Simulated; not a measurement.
# Decaying states in the gap of K2S, part 2 of 4

How good a tunnel barrier is K2S, and along which direction does it leak most?

PBE DFT, plane waves, PAW files (the session's first sound run).

So far, gap on path (eV): step 2 (band edges) 2.05.

### Step 5. Band edges under strain, strain -0.04

This step: PBE DFT, plane waves, PAW files.

The edges again under strain -0.04, with the ions at fixed fractions.

The input, input.yaml:

```yaml
crystal:
  lattice:
    - [5.0905956851, 0.0, 0.0]
    - [2.5452978425, 4.4085851837, 0.0]
    - [0.0, 0.0, 7.293883]
  atoms:
    - { symbol: K, position: [0.6666666667, 0.6666666667, 0.75] }
    - { symbol: K, position: [0.0, 0.0, 0.0] }
    - { symbol: K, position: [0.0, 0.0, 0.5] }
    - { symbol: K, position: [0.3333333333, 0.3333333333, 0.25] }
    - { symbol: S, position: [0.3333333333, 0.3333333333, 0.75] }
    - { symbol: S, position: [0.6666666667, 0.6666666667, 0.25] }
kpoints:
  mp_grid: { grid: [5, 5, 3] }
  band_path: { path: [VBM, CBM], npoints: 30 }
scf:
  occupations: { method: fixed }
hamiltonian:
  xc: pbe
output:
  eigenvalues: true
```

Run with:

```
dft run input.yaml --threads 2 --pin off --max-ram 4096MiB --backend cpu --events-out ev --progress --plain --runs-dir out
```

Numbers of over 12 decimals in the logs are rounded to 6 here.

The log of the run:

```text
[...]
Crystal: 6 atoms, lattice volume = 163.692 Å³
Basis set: ecut = 420 eV, 3187 PW (Γ)
Bands: 30, of which v1, the nominal top of the filled ones, is band 24 counted from 1 (23 counted from 0)
Symmetry: 24 space group operations
[...]
k-points: 10 of 75
[...]
SCF iter   1: F=—  HF=-7961.070673 eV  |F-HF|=—  |Δ(HF+E_count)|=         —  Δρ=5.08e-4  dr2=6.28e-4  ethr=1.77e-3  ⟨swp⟩=4.7  Hψ=1092  notcnv=0  defer=36
[...]
SCF iter   6: F=-7961.067397 eV  HF=-7961.067397 eV  |F-HF|=4.33e-9  |Δ(HF+E_count)|=   4.23e-8  Δρ=1.70e-6  dr2=4.31e-9  ethr=2.08e-10  ⟨swp⟩=10.9  Hψ=1342  notcnv=0
SCF 1 converged in 6 iterations: F = -7961.067397 eV  dr2 = 4.31e-9
[...]
NSCF: frozen V_eff on 28 k-points
[...]
SCF converged after 6 iterations
Free energy (F): -7961.067397 eV
[...]
Internal energy: -7961.067397 eV  (E = F + TS)
E sigma→0 (E₀):  -7961.067397 eV
Fermi energy:    4.659925 eV
[...]
--- Band table (eV; the first three rows and the last of 10) ---
  k-point 0: bands = [... 20 lower, 3.7256, 4.1210, 4.1210, 4.6599, 7.1471, 8.6329, 9.2041, 9.2041, ... 2 higher]
  k-point 1: bands = [... 20 lower, 3.8121, 4.0080, 4.0080, 4.0886, 7.9367, 9.1897, 9.4491, 9.6016, ... 2 higher]
  k-point 2: bands = [... 20 lower, 3.7677, 3.8392, 4.1657, 4.4776, 7.9018, 8.7912, 9.4070, 9.4456, ... 2 higher]
  k-point 9: bands = [... 20 lower, 3.9408, 4.0572, 4.0852, 4.1765, 8.7899, 9.1491, 9.8183, 9.9647, ... 2 higher]
```

Run time: 52 s. Hardware: 2 threads of Arm Neoverse N1, shared host; peak memory 0.36 GiB; 20 s of CPU time.

This step gave:

- free energy: -7961.0674 eV
- Fermi energy: 4.660 eV
- gap on the k-mesh: 2.487 eV
- gap on path: 2.487 eV, by band count; negative where bands overlap
- direct gap on path: 2.487 eV

Levels at VBM (eV): -1.27, -0.93, -0.93, -0.54, -0.54, 0.00, 2.49, 3.97, 4.54, 4.54, 5.16, 5.26.

The searched edges give 2.49 eV, as on the mesh.

### Step 6. Complex bands under strain, strain -0.04

This step: PBE DFT, plane waves, PAW files; complex bands by layer matching along the plane's normal.

The complex bands of the strained cell.

Changes to input.yaml since step 5:

```diff
@@ -14,3 +14,2 @@
   mp_grid: { grid: [5, 5, 3] }
-  band_path: { path: [VBM, CBM], npoints: 30 }
 scf:
@@ -21 +20,6 @@
   eigenvalues: true
+  transmission:
+    leads: [[0, 0]]
+    kpoints: [[0.0, 0.0], [0.5, 0.0]]
+    e_range: [-1.0, 3.49]
+    de: 0.09
```

The log of the run:

```text
[...]
Crystal: 6 atoms, lattice volume = 163.692 Å³
Basis set: ecut = 420 eV, 3187 PW (Γ)
Bands: 30, of which v1, the nominal top of the filled ones, is band 24 counted from 1 (23 counted from 0)
Symmetry: 24 space group operations
[...]
k-points: 10 of 75
[...]
SCF iter   1: F=—  HF=-7961.070673 eV  |F-HF|=—  |Δ(HF+E_count)|=         —  Δρ=5.08e-4  dr2=6.28e-4  ethr=1.77e-3  ⟨swp⟩=4.7  Hψ=1092  notcnv=0  defer=36
[...]
SCF iter   6: F=-7961.067397 eV  HF=-7961.067397 eV  |F-HF|=4.33e-9  |Δ(HF+E_count)|=   4.23e-8  Δρ=1.70e-6  dr2=4.31e-9  ethr=2.08e-10  ⟨swp⟩=10.9  Hψ=1342  notcnv=0
SCF 1 converged in 6 iterations: F = -7961.067397 eV  dr2 = 4.31e-9
[...]
transmission: 12 of 24 steps passed
transmission: 24 of 24 steps passed
SCF converged after 6 iterations
Free energy (F): -7961.067397 eV
[...]
Internal energy: -7961.067397 eV  (E = F + TS)
E sigma→0 (E₀):  -7961.067397 eV
Fermi energy:    4.659925 eV
[...]
--- Band table (eV; the first three rows and the last of 10) ---
  k-point 0: bands = [... 20 lower, 3.7256, 4.1210, 4.1210, 4.6599, 7.1471, 8.6329, 9.2041, 9.2041, ... 2 higher]
  k-point 1: bands = [... 20 lower, 3.8121, 4.0080, 4.0080, 4.0886, 7.9367, 9.1897, 9.4491, 9.6016, ... 2 higher]
  k-point 2: bands = [... 20 lower, 3.7677, 3.8392, 4.1657, 4.4776, 7.9018, 8.7912, 9.4070, 9.4456, ... 2 higher]
  k-point 9: bands = [... 20 lower, 3.9408, 4.0572, 4.0852, 4.1765, 8.7899, 9.1491, 9.8183, 9.9647, ... 2 higher]
--- Transmission ---
  basis      : 199 plane waves across, 12 finite elements along
  points     : 2, as listed
[...]
crystal 0  : K4S2, at the sites [0, 0], period 7.2939 Å: whole cells are its period
[...]
channels       : 0.000000e0 a spin
[...]
slowest decay  : 0.2156 /Å at (0.0000, 0.0000)
```

Run time: 3.8 min. Hardware: 2 threads; peak memory 0.6 GiB; 89 s of CPU time.

Numbers from this step:

| Property | Result |
| --- | --- |
| level to which the leads are filled | 1.244 eV from the Fermi level |
| decay constant at the filling level, zone centre | 0.2156 Å⁻¹ |
| decay constant at the filling level, slowest listed point | 0.2156 Å⁻¹ |

K parallel (0, 0); values up to 1.5 1/Å, a degenerate pair printed once or twice; energies at which all values exceed this have no row. The Im kz of the slowest decaying states by energy, zero at the highest filled level on the SCF mesh:

```
energy (eV)  decay 1 (Å⁻¹)  decay 2 (Å⁻¹)  decay 3 (Å⁻¹)  decay 4 (Å⁻¹)
      -1.00          0.239          0.534          0.720           1.17
      -0.82          0.558          0.709           1.16              -
      -0.64          0.575          0.696           1.15              -
      -0.46          0.213          0.587          0.684           1.15
      -0.28          0.354          0.596          0.671           1.14
      -0.10          0.427          0.603          0.657           1.13
      -0.01          0.453          0.606          0.650           1.13
       0.08         0.0839          0.474          0.608          0.643
       0.26          0.142          0.506          0.611          0.628
       0.44          0.174          0.528          0.613          0.614
       0.62          0.194          0.543          0.597          0.615
       0.80          0.206          0.553          0.581          0.615
       0.98          0.214          0.559          0.563          0.615
       1.16          0.216          0.545          0.562          0.614
       1.25          0.216          0.536          0.562          0.613
       1.43          0.212          0.516          0.561          0.610
       1.61          0.204          0.496          0.557          0.607
       1.79          0.191          0.475          0.551          0.604
       1.97          0.173          0.452          0.543          0.600
       2.15          0.146          0.429          0.533          0.595
       2.33          0.104          0.405          0.521          0.589
       2.51          0.379          0.508          0.583          0.959
       2.69          0.353          0.492          0.577          0.943
       2.87          0.325          0.475          0.569          0.926
       3.05          0.295          0.455          0.562          0.871
       3.23          0.264          0.433          0.553          0.824
       3.41          0.229          0.408          0.544          0.784
```

K parallel (0, 0). The Re kz of states that move upwards by energy, zero at the highest filled level on the SCF mesh:

```
energy (eV)  channel 1 (Å⁻¹)  channel 2 (Å⁻¹)  channel 3 (Å⁻¹)
      -1.00            0.380                -                -
      -0.91            0.149            0.149            0.430
      -0.73           -0.397           -0.397           -0.350
      -0.64           -0.313           -0.269           -0.269
      -0.55           -0.279          -0.0841          -0.0841
      -0.37           -0.213                -                -
      -0.28           -0.179                -                -
      -0.19           -0.142                -                -
      -0.01          -0.0306                -                -
       0.08                -                -                -
       0.17                -                -                -
       0.35                -                -                -
       0.44                -                -                -
       0.53                -                -                -
       0.71                -                -                -
       0.80                -                -                -
       0.89                -                -                -
       1.07                -                -                -
       1.16                -                -                -
       1.25                -                -                -
       1.34                -                -                -
       1.52                -                -                -
       1.61                -                -                -
       1.70                -                -                -
       1.88                -                -                -
       1.97                -                -                -
       2.06                -                -                -
       2.24                -                -                -
       2.33                -                -                -
       2.42                -                -                -
       2.60           0.0941                -                -
       2.69            0.129                -                -
       2.78            0.158                -                -
       2.96            0.209                -                -
       3.05            0.232                -                -
       3.14            0.254                -                -
       3.32            0.297                -                -
       3.41            0.318                -                -
```

K parallel (0.5, 0); values up to 1.5 1/Å, a degenerate pair printed once or twice; energies at which all values exceed this have no row. Im kz of the slowest decaying states against energy, zero at the highest filled level on the SCF mesh:

```
energy (eV)  decay 1 (Å⁻¹)  decay 2 (Å⁻¹)  decay 3 (Å⁻¹)  decay 4 (Å⁻¹)
    -1.0000          0.378          0.909           1.03           1.07
    -0.7300         0.0739         0.0977          0.380          0.785
    -0.4600          0.141          0.205          0.446          0.832
    -0.2800          0.276          0.465          0.600          0.911
    -0.0100          0.365          0.483          0.734          0.938
     0.2600          0.414          0.493          0.799          0.898
     0.5300          0.444          0.497          0.853          0.856
     0.7100          0.458          0.497          0.830          0.851
     0.9800          0.471          0.493          0.794          0.842
     1.2500          0.477          0.486          0.759          0.829
     1.5200          0.474          0.478          0.727          0.814
     1.7900          0.459          0.474          0.696          0.796
     1.9700          0.445          0.469          0.676          0.782
     2.2400          0.421          0.459          0.647          0.760
     2.5100          0.390          0.445          0.619          0.735
     2.7800          0.350          0.427          0.591          0.708
     2.9600          0.317          0.412          0.572          0.688
     3.2300          0.253          0.387          0.543          0.657
```

At the listed wavevectors the last open channel is at -0.01 eV and the next at +2.51 eV on the grid. At +1.25 eV, the grid energy nearest the filling level (the middle of the gap on the SCF mesh), the slowest state at the listed wavevectors decays with κ = 0.216 Å⁻¹, its amplitude falling by e over 4.6 Å; the first such run, plane (001), gave 0.202 Å⁻¹.

### Step 7. Band edges under strain, strain -0.02

This step: PBE DFT, plane waves, PAW files.

The edges again under strain -0.02, with the ions at fixed fractions.

Changes to input.yaml since step 6:

```diff
@@ -2,4 +2,4 @@
   lattice:
-    - [5.0905956851, 0.0, 0.0]
-    - [2.5452978425, 4.4085851837, 0.0]
+    - [5.1966497618, 0.0, 0.0]
+    - [2.5983248809, 4.5004307083, 0.0]
     - [0.0, 0.0, 7.293883]
@@ -14,2 +14,3 @@
   mp_grid: { grid: [5, 5, 3] }
+  band_path: { path: [VBM, CBM], npoints: 30 }
 scf:
@@ -20,6 +21 @@
   eigenvalues: true
-  transmission:
-    leads: [[0, 0]]
-    kpoints: [[0.0, 0.0], [0.5, 0.0]]
-    e_range: [-1.0, 3.49]
-    de: 0.09
```

The log of the run:

```text
[...]
Crystal: 6 atoms, lattice volume = 170.583 Å³
Basis set: ecut = 420 eV, 3307 PW (Γ)
Bands: 30, of which v1, the nominal top of the filled ones, is band 24 counted from 1 (23 counted from 0)
Symmetry: 24 space group operations
[...]
k-points: 10 of 75
[...]
SCF iter   1: F=—  HF=-7961.171764 eV  |F-HF|=—  |Δ(HF+E_count)|=         —  Δρ=4.96e-4  dr2=5.31e-4  ethr=1.77e-3  ⟨swp⟩=4.7  Hψ=1090  notcnv=0  defer=35
[...]
SCF iter   6: F=-7961.168421 eV  HF=-7961.168421 eV  |F-HF|=1.00e-9  |Δ(HF+E_count)|=   1.11e-7  Δρ=2.73e-6  dr2=1.03e-8  ethr=2.08e-10  ⟨swp⟩=9.0  Hψ=1414  notcnv=0
SCF 1 converged in 6 iterations: F = -7961.168421 eV  dr2 = 1.03e-8
[...]
SCF converged after 6 iterations
Free energy (F): -7961.168421 eV
[...]
Internal energy: -7961.168421 eV  (E = F + TS)
E sigma→0 (E₀):  -7961.168421 eV
Fermi energy:    4.367234 eV
[...]
--- Band table (eV; the first three rows and the last of 10) ---
  k-point 0: bands = [... 20 lower, 3.4502, 3.8291, 3.8291, 4.3672, 6.6321, 8.3793, 8.8899, 8.8899, ... 2 higher]
  k-point 1: bands = [... 20 lower, 3.5326, 3.7202, 3.7202, 3.8063, 7.4013, 8.6449, 9.1743, 9.2690, ... 2 higher]
  k-point 2: bands = [... 20 lower, 3.4892, 3.5478, 3.8616, 4.2001, 7.3807, 8.4843, 8.9980, 9.0747, ... 2 higher]
  k-point 9: bands = [... 20 lower, 3.6102, 3.7919, 3.8067, 3.8675, 8.3575, 8.7409, 9.4433, 9.5753, ... 2 higher]
```

Run time: 46 s. Hardware: 2 threads; peak memory 0.37 GiB.

Numbers from this step:

| Quantity | Value |
| --- | --- |
| free energy | -7961.1684 eV |
| Fermi energy | 4.367 eV |
| gap on the k-mesh | 2.265 eV |
| gap on path | 2.265 eV, by band count; negative where bands overlap |
| direct gap on path | 2.265 eV |

Levels at VBM (eV): -1.23, -0.92, -0.92, -0.54, -0.54, 0.00, 2.26, 4.01, 4.52, 4.52, 4.91, 5.09.

The searched edges give 2.26 eV, as on the mesh.

Between step 5 and this run (strain -0.02) the value for the gap on path moves from 2.49 eV to 2.26 eV. That is -111 meV per 1 % of strain between these two points.

[end of part 2 of 4]

[Logs are printed without paths, hosts, clocks, repeated set-up lines and the standing remarks that a program may print on its own settings, such as how far it seeks lower states.]

[Hosts, paths, dates, database ids (printed as entryN), source tags and the programs' standing remarks are cut or masked in the printed files.]
